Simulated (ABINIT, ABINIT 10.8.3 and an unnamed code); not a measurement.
**BAs (P6_3mc): Bethe-Salpeter spectra with ABINIT**

Wanted: excitons and ε₂ of BAs (P6_3mc).

Main program and level: ABINIT 10.8.3 and the unnamed code; LDA and many-body steps on it, plane waves.

Most raw output is cut from this account.

**1. Set-up**

Symmetry: P6_3mc, No. 186, hexagonal system. Conventional cell: a = 3.391 Å, b = 3.391 Å, c = 5.610 Å, α = 90.00°, β = 90.00°, γ = 120.00°. Nearest to B lie 4 As at 2.08 to 2.10 Å. Nearest to As lie 4 B at 2.08 to 2.10 Å. Farther neighbours are not listed.

As a file:

```cif
data_structure
_symmetry_space_group_name_H-M 'P 1'
_symmetry_Int_Tables_number 1
_cell_length_a 3.3909
_cell_length_b 3.3909
_cell_length_c 5.6095
_cell_angle_alpha 90.000
_cell_angle_beta 90.000
_cell_angle_gamma 120.000
_cell_volume 55.86
loop_
_atom_site_label
_atom_site_type_symbol
_atom_site_fract_x
_atom_site_fract_y
_atom_site_fract_z
_atom_site_occupancy
B1 B 0.33333 0.66667 0.37468 1
B2 B 0.66667 0.33333 0.87468 1
As3 As 0.33333 0.66667 0.00032 1
As4 As 0.66667 0.33333 0.50032 1
```

The cell and positions are those that the Materials Project relaxed with its own functionals (PBE, PBE+U or r2SCAN), kept fixed. This is not the form that BAs usually takes at ambient conditions.

**2. Empty states on the mesh, 3×3×2 mesh, 82 bands**

This step: ABINIT 10.8.3; DFT, LDA, plane waves, norm-conserving pseudopotentials.

The sums over transitions need many empty states on a uniform mesh; this step solves for them.

File run.abi:

```
acell 3*1.0 Angstrom
rprim 
  3.390934005812 -0.000000000003 0.000000000000
  -1.695467002904 2.936634991591 0.000000000000
  0.000000000000 0.000000000000 5.609546000000
ntypat 2
znucl 5 33
natom 4
typat 1 1 2 2
xred 
  0.333333333333 0.666666666667 0.374676000000
  0.666666666667 0.333333333333 0.874676000000
  0.333333333333 0.666666666667 0.000323000000
  0.666666666667 0.333333333333 0.500323000000
pp_dirpath "pseudos"
pseudos "B.upf, As.upf"
ecut 44
ngkpt 3 3 2
nshiftk 1
shiftk 0 0 0
kptopt 1
chksymbreak 0
iscf -2
irdden 1
istwfk *1
nband 82
nbdbuf 6
tolwfr 1e-09
nstep 60
prtvol 0
indata_prefix "in"
outdata_prefix "out"
tmpdata_prefix "tmp"
```

The run is started by

```
OMP_NUM_THREADS=1 mpirun -n 4 abinit run.abi > log
```

4 MPI ranks of Arm Neoverse V1, shared host.

Numbers from this step:

| Property | Result |
| --- | --- |
| gap | 1.377 eV |
| k of the valence top | 0, 0, 0 |
| k of the conduction bottom | 0.3333, 0.3333, 0 |
| least direct gap | 2.029 eV |
| k points computed | 6 |
| lowest point of the top converged band, above the valence top | 41.27 eV |

On this mesh the gap is 1.377 eV.

The density comes from a self-consistent run that is not shown.

**3. Screening, 3×3×2 mesh, 76 bands, screening to 119.7 eV**

The RPA dielectric matrix is built and inverted for each q.

This step: RPA screening on LDA, plane waves, norm-conserving pseudopotentials.

run.abi, as its differences from that of step 2:

```diff
@@ -22,10 +22,11 @@
 chksymbreak 0
-iscf -2
-irdden 1
 istwfk *1
-nband 82
-nbdbuf 6
-tolwfr 1e-09
-nstep 60
-prtvol 0
+occopt 1
+irdwfk 1
+optdriver 3
+nband 76
+ecuteps 4.4
+inclvkb 2
+awtr 1
+symchi 1
 indata_prefix "in"
```

Hardware: 4 MPI ranks.

Numbers from this step:

| Property | Result |
| --- | --- |
| ε∞ with local fields, on this mesh, along the program's q direction | 14.08 |
| the same without local fields | 15.63 |
| plasma frequency | 35.83 eV |
| plane waves in the screening matrix | 149 |

Local fields lower ε∞ by 10 %. On a Γ-centred mesh this coarse the value itself is usually too large, while a short band sum pulls it down.

**4. Self-energy, 3×3×2 mesh, 76 bands, screening to 119.7 eV**

The self-energy is evaluated for the states that the input lists, and the levels follow from it, in one-shot runs by the linearised quasiparticle equation.

This step: G0W0 on LDA, plane waves, norm-conserving pseudopotentials.

run.abi, as its differences from that of step 3:

```diff
@@ -25,8 +25,17 @@
 irdwfk 1
-optdriver 3
+optdriver 4
 nband 76
+gwcalctyp 0
+ecutsigx 44
+symsigma 1
+nkptgw 2
+kptgw 
+  0.0000000000 0.0000000000 0.0000000000
+  0.3333333333 0.3333333333 0.0000000000
+bdgw 
+  25 29
+  24 29
 ecuteps 4.4
-inclvkb 2
-awtr 1
-symchi 1
+irdscr 1
+ppmodel 1
 indata_prefix "in"
```

Numbers from this step:

- G0W0 gap on the points computed: 1.768 eV
- starting gap on the mesh: 1.377 eV
- k of the valence top: 0, 0, 0
- k of the conduction bottom: 0.3333, 0.3333, 0
- least direct G0W0 gap on the computed points: 2.703 eV

The gap on the mesh goes from 1.38 eV to 1.77 eV, a correction of +0.39 eV.

The gap opens by 0.391 eV; the next steps shift the empty bands rigidly by 0.391 eV. The least direct G0W0 gap is 2.703 eV, so this shift leaves the direct transitions −0.28 eV off.

**5. Excitons**

Light makes an electron and a hole together. The Bethe-Salpeter equation adds their screened attraction and their exchange, in a window of bands around the gap.

This step: Bethe-Salpeter equation on LDA with a scissors shift, plane waves, norm-conserving pseudopotentials.

run.abi, as its differences from that of step 4:

```diff
@@ -25,17 +25,17 @@
 irdwfk 1
-optdriver 4
-nband 76
-gwcalctyp 0
-ecutsigx 44
-symsigma 1
-nkptgw 2
-kptgw 
-  0.0000000000 0.0000000000 0.0000000000
-  0.3333333333 0.3333333333 0.0000000000
-bdgw 
-  25 29
-  24 29
-ecuteps 4.4
+optdriver 99
+bs_calctype 1
+mbpt_sciss 0.391 eV
+bs_loband 22
+nband 33
+bs_exchange_term 1
+bs_coulomb_term 11
+bs_coupling 0
+bs_algorithm 1
+bs_freq_mesh 0 8 0.05 eV
+zcut 0.15 eV
+ecuteps 4
+ecutwfn 22
+inclvkb 2
 irdscr 1
-ppmodel 1
 indata_prefix "in"
```

This step gave:

```yaml
direct_gap_of_the_transition_levels: 2.419 eV
transitions_in_the_window: 630
first_strong_exciton_over_a_fiftieth_of_the_strongest_listed: 2.922 eV
lowest_state: 2.169 eV
binding_of_the_lowest_state_below_the_direct_gap: 0.2504 eV
coulomb_term_of_one_mesh_cell: 0.2899 eV
```

The binding is 0.86 times the screened Coulomb term of one mesh cell (0.29 eV), so it is not shown settled.

The lowest state lies at 2.169 eV, 0.250 eV under the direct gap.

Lines within 3 meV are set at the lowest of them, and the highest group, which the list may cut short, is left out. Exciton lines, with heights relative to the strongest:

```tsv
position (eV)	lines merged	oscillator strength, relative
2.169	2	0.0
2.598	1	0.0
2.818	1	0.0
2.860	2	0.0
2.922	1	100
3.108	2	0.0
3.124	1	0.0
3.173	2	4.2
3.220	2	99
```

The ε₂ has structure finer than the step of the table below, so its rows give means over 0.2 eV, whole bins alone (the curve runs from 0 to 7.95 eV). Peaks (eV: height): BSE 3.95: 57.9, 4.75: 79.8, 5.50: 42.4; no electron-hole interaction 4.35: 26.3, 5.20: 64.7, 5.85: 57.6; Kohn-Sham, no shift 4.00: 26.4, 4.80: 64.4, 5.45: 57.6, 7.60: 15.5.

Mean over the three Cartesian directions of q; broadening 0.15 eV; transition window only. Limits: finite bands, cutoff and mesh; no spin-orbit coupling; coarse k mesh; exciton not shown settled in the k mesh. Table of ε₂ by photon energy; means over each step:

```tsv
photon energy (eV)	BSE	no electron-hole interaction	Kohn-Sham, no shift
0.2	0.0449	0.0292	0.0378
0.4	0.0910	0.0591	0.0766
0.6	0.140	0.0903	0.118
0.8	0.193	0.124	0.162
1.0	0.252	0.160	0.212
1.2	0.320	0.201	0.269
1.4	0.401	0.247	0.337
1.6	0.500	0.301	0.421
1.8	0.627	0.367	0.531
2.0	0.796	0.450	0.686
2.2	1.04	0.559	0.935
2.4	1.43	0.715	1.45
2.6	2.23	0.969	2.94
2.8	4.45	1.51	4.04
3.0	6.62	3.05	5.12
3.2	8.57	4.05	7.40
3.4	12.0	5.22	10.9
3.6	18.1	7.59	8.45
3.8	30.7	10.9	14.6
4.0	52.0	8.47	24.6
4.2	26.2	15.2	15.4
4.4	22.4	24.5	14.3
4.6	50.8	15.0	30.9
4.8	66.1	14.6	58.8
5.0	29.4	32.2	44.9
5.2	23.4	59.0	47.5
5.4	36.4	44.6	55.1
5.6	31.9	47.7	45.3
5.8	15.1	55.4	22.1
6.0	9.95	44.1	15.4
6.2	10.1	21.5	12.6
6.4	11.2	15.3	7.11
6.6	6.75	12.4	7.07
6.8	4.75	7.00	11.8
7.0	5.84	7.20	9.24
7.2	6.08	11.9	7.43
7.4	6.24	9.06	9.02
7.6	8.43	7.39	13.9
7.8	7.89	9.31	6.38
```

**6. Triplet (no exchange term)**

run.abi, as its differences from that of step 5:

```diff
@@ -29,4 +29,4 @@
 bs_loband 22
-nband 33
-bs_exchange_term 1
+nband 32
+bs_exchange_term 0
 bs_coulomb_term 11
@@ -34,3 +34,3 @@
 bs_algorithm 1
-bs_freq_mesh 0 8 0.05 eV
+bs_freq_mesh 0 6 0.05 eV
 zcut 0.15 eV
```

The lowest triplet lies at 2.115 eV; without spin-orbit coupling triplets are dark, so no spectrum is read.

**7. Beyond Tamm-Dancoff**

run.abi, as its differences from that of step 6:

```diff
@@ -30,5 +30,5 @@
 nband 32
-bs_exchange_term 0
+bs_exchange_term 1
 bs_coulomb_term 11
-bs_coupling 0
+bs_coupling 1
 bs_algorithm 1
```

This step gave:

| Quantity | Value |
| --- | --- |
| direct gap of the transition levels | 2.419 eV |
| transitions in the window | 540 |
| lowest state | 2.17 eV |
| binding of the lowest state below the direct gap | 0.2492 eV |
| Coulomb term of one mesh cell | 0.2899 eV |

The binding is 0.86 times the screened Coulomb term of one mesh cell (0.29 eV), so it is not shown settled.

The lowest state lies at 2.170 eV, 0.249 eV under the direct gap.

**8. Dielectric constant by perturbation theory**

This step: unnamed code; DFT, LDA, linear response to an electric field, plane waves, PAW.

The response to a uniform field gives ε∞, a yardstick for the screening that GW builds on its mesh.

File input.yaml:

```yaml
crystal:
  lattice:
    - [3.3909340058, 0.0, 0.0]
    - [-1.6954670029, 2.9366349916, 0.0]
    - [0.0, 0.0, 5.609546]
  atoms:
    - { symbol: B, position: [0.3333333333, 0.6666666667, 0.374676] }
    - { symbol: B, position: [0.6666666667, 0.3333333333, 0.874676] }
    - { symbol: As, position: [0.3333333333, 0.6666666667, 0.000323] }
    - { symbol: As, position: [0.6666666667, 0.3333333333, 0.500323] }
kpoints:
  mp_grid: { grid: [6, 6, 4] }
hamiltonian:
  xc: lda
scf:
  occupations: { method: fixed }
dielectric: {}
```

The run is started by

```
dft run input.yaml --threads 4 --pin off --max-ram 7372MiB --backend cpu --events-out ev --progress --plain --runs-dir out
```

Wall time 26 s (4 threads); peak memory 0.74 GiB.

The field response gives a mean ε∞ of 9.71, which the model screening below takes as its input.

**9. Model screening**

This step: ABINIT 10.8.3; Bethe-Salpeter equation on LDA with a scissors shift, plane waves, norm-conserving pseudopotentials.

run.abi, as its differences from that of step 7:

```diff
@@ -29,8 +29,8 @@
 bs_loband 22
-nband 32
+nband 33
 bs_exchange_term 1
-bs_coulomb_term 11
-bs_coupling 1
-bs_algorithm 1
-bs_freq_mesh 0 6 0.05 eV
+bs_coulomb_term 21
+bs_coupling 0
+bs_algorithm 2
+bs_freq_mesh 0 8 0.05 eV
 zcut 0.15 eV
@@ -39,3 +39,6 @@
 inclvkb 2
-irdscr 1
+mdf_epsinf 9.7
+irdden 1
+bs_haydock_niter 300
+bs_haydock_tol -0.02 0
 indata_prefix "in"
```

The run is started by

```
OMP_NUM_THREADS=1 mpirun -n 4 abinit run.abi > log
```

This step gave:

```
direct gap of the transition levels : 2.419 eV
transitions in the window           : 630
Coulomb term of one mesh cell       : 0.4210 eV
```

The ε₂ has structure finer than the step of the table below, so its rows give means over 0.25 eV, whole bins alone (the curve runs from 0 to 7.95 eV). Peaks (eV: height): BSE 3.900: 54.2, 4.650: 76.7, 5.400: 44.6; no electron-hole interaction 4.350: 26.3, 5.200: 64.7, 5.850: 57.6; Kohn-Sham, no shift 4.000: 26.4, 4.800: 64.4, 5.450: 57.6, 7.600: 15.5.

Mean over the three Cartesian directions of q; broadening 0.15 eV; transition window only. Limits: finite bands, cutoff and mesh; no spin-orbit coupling; coarse k mesh; exciton not shown settled in the k mesh. ε₂ against photon energy; means over each step:

```tsv
photon energy (eV)	BSE	no electron-hole interaction	Kohn-Sham, no shift
0.25	0.0582	0.0367	0.0474
0.50	0.119	0.0746	0.0969
0.75	0.186	0.115	0.151
1.00	0.262	0.160	0.212
1.25	0.354	0.212	0.285
1.50	0.471	0.273	0.377
1.75	0.628	0.350	0.501
2.00	0.861	0.451	0.689
2.25	1.26	0.594	1.04
2.50	2.22	0.828	2.06
2.75	5.04	1.34	3.91
3.00	6.83	3.04	5.11
3.25	10.3	4.20	8.63
3.50	15.9	6.21	9.59
3.75	31.8	10.4	12.2
4.00	39.7	8.80	23.6
4.25	20.7	18.7	14.2
4.50	44.7	20.2	20.4
4.75	60.5	13.8	53.2
5.00	28.2	33.0	46.3
5.25	35.2	55.7	49.1
5.50	34.0	45.4	53.6
5.75	14.3	53.1	26.9
6.00	9.96	43.7	15.6
6.25	11.4	19.2	11.0
6.50	7.23	14.5	6.62
6.75	5.48	8.02	10.5
7.00	6.16	7.40	9.45
7.25	6.34	11.6	7.37
7.50	8.70	7.95	12.4
7.75	7.08	8.34	8.40
```

**10. Empty states on the mesh, 6×6×4 mesh, 42 bands**

This step: DFT, LDA, plane waves, norm-conserving pseudopotentials.

File run.abi:

```
acell 3*1.0 Angstrom
rprim 
  3.390934005812 -0.000000000003 0.000000000000
  -1.695467002904 2.936634991591 0.000000000000
  0.000000000000 0.000000000000 5.609546000000
ntypat 2
znucl 5 33
natom 4
typat 1 1 2 2
xred 
  0.333333333333 0.666666666667 0.374676000000
  0.666666666667 0.333333333333 0.874676000000
  0.333333333333 0.666666666667 0.000323000000
  0.666666666667 0.333333333333 0.500323000000
pp_dirpath "pseudos"
pseudos "B.upf, As.upf"
ecut 44
ngkpt 6 6 4
nshiftk 1
shiftk 0.11 0.21 0.31
kptopt 3
chksymbreak 0
iscf -2
irdden 1
istwfk *1
nband 42
nbdbuf 4
tolwfr 1e-09
nstep 60
prtvol 0
indata_prefix "in"
outdata_prefix "out"
tmpdata_prefix "tmp"
```

This step gave:

* gap: 1.303 eV
* k of the valence top: 0.0183, 0.035, 0.0775
* k of the conduction bottom: 0.0183, -0.465, 0.0775
* least direct gap: 2.353 eV
* k points computed: 144
* lowest point of the top converged band, above the valence top: 11.24 eV

On this mesh the gap is 1.303 eV.

**11. Denser, shifted k mesh (6×6×4)**

This step: Bethe-Salpeter equation on LDA with a scissors shift, plane waves, norm-conserving pseudopotentials.

run.abi, as its differences from that of step 10:

```diff
@@ -22,10 +22,23 @@
 chksymbreak 0
-iscf -2
+istwfk *1
+occopt 1
+irdwfk 1
+optdriver 99
+bs_calctype 1
+mbpt_sciss 0.391 eV
+bs_loband 22
+nband 33
+bs_exchange_term 1
+bs_coulomb_term 21
+bs_coupling 0
+bs_algorithm 2
+bs_freq_mesh 0 9 0.05 eV
+zcut 0.15 eV
+ecuteps 3
+ecutwfn 22
+inclvkb 2
+mdf_epsinf 9.7
 irdden 1
-istwfk *1
-nband 42
-nbdbuf 4
-tolwfr 1e-09
-nstep 60
-prtvol 0
+bs_haydock_niter 300
+bs_haydock_tol -0.02 0
 indata_prefix "in"
```

Hardware: 4 MPI ranks.

This step gave:

```yaml
direct_gap_of_the_transition_levels: 2.743 eV
transitions_in_the_window: 5040
coulomb_term_of_one_mesh_cell: 0.2105 eV
```

**12. Empty states on the mesh, 6×6×4 mesh, 42 bands**

This step: DFT, LDA, plane waves, norm-conserving pseudopotentials.

run.abi, as its differences from that of step 11:

```diff
@@ -22,23 +22,10 @@
 chksymbreak 0
+iscf -2
+irdden 1
 istwfk *1
-occopt 1
-irdwfk 1
-optdriver 99
-bs_calctype 1
-mbpt_sciss 0.391 eV
-bs_loband 22
-nband 33
-bs_exchange_term 1
-bs_coulomb_term 21
-bs_coupling 0
-bs_algorithm 2
-bs_freq_mesh 0 9 0.05 eV
-zcut 0.15 eV
-ecuteps 3
-ecutwfn 22
-inclvkb 2
-mdf_epsinf 9.7
-irdden 1
-bs_haydock_niter 300
-bs_haydock_tol -0.02 0
+nband 42
+nbdbuf 4
+tolwfr 1e-09
+nstep 60
+prtvol 0
 indata_prefix "in"
```

Hardware: 4 MPI ranks.

This step gave:

| Property | Result |
| --- | --- |
| gap | 1.303 eV |
| k of the valence top | 0.0183, 0.035, 0.0775 |
| k of the conduction bottom | 0.0183, -0.465, 0.0775 |
| least direct gap | 2.353 eV |
| k points computed | 144 |
| lowest point of the top converged band, above the valence top | 11.24 eV |

On this mesh the gap is 1.303 eV.

(Part 1 of 2 ends here.)

[Paths, hosts, dates, memory and timing lines, banners, echoed tables and standing remarks are left out of the program output.]

[Logs are printed without paths, hosts, clocks, repeated set-up lines and the standing remarks that a program may print on its own settings, such as how far it seeks lower states.]

[Runs of the session that timed out or met a known fault of the program may be left out.]

[Hosts, paths, dates, database ids (printed as entryN), source tags and the programs' standing remarks are cut or masked in the printed files.]

[G0W0 gaps are taken among the corrected bands and points alone; a level outside them can change the order at an edge.]

[Where the unnamed code stands beside ABINIT at settings called matched, ABINIT's density can come from a denser mesh and the files from another edition; pairs whose starting gaps differed by over 0.03 eV were left out, so agreement reads better than it is.]
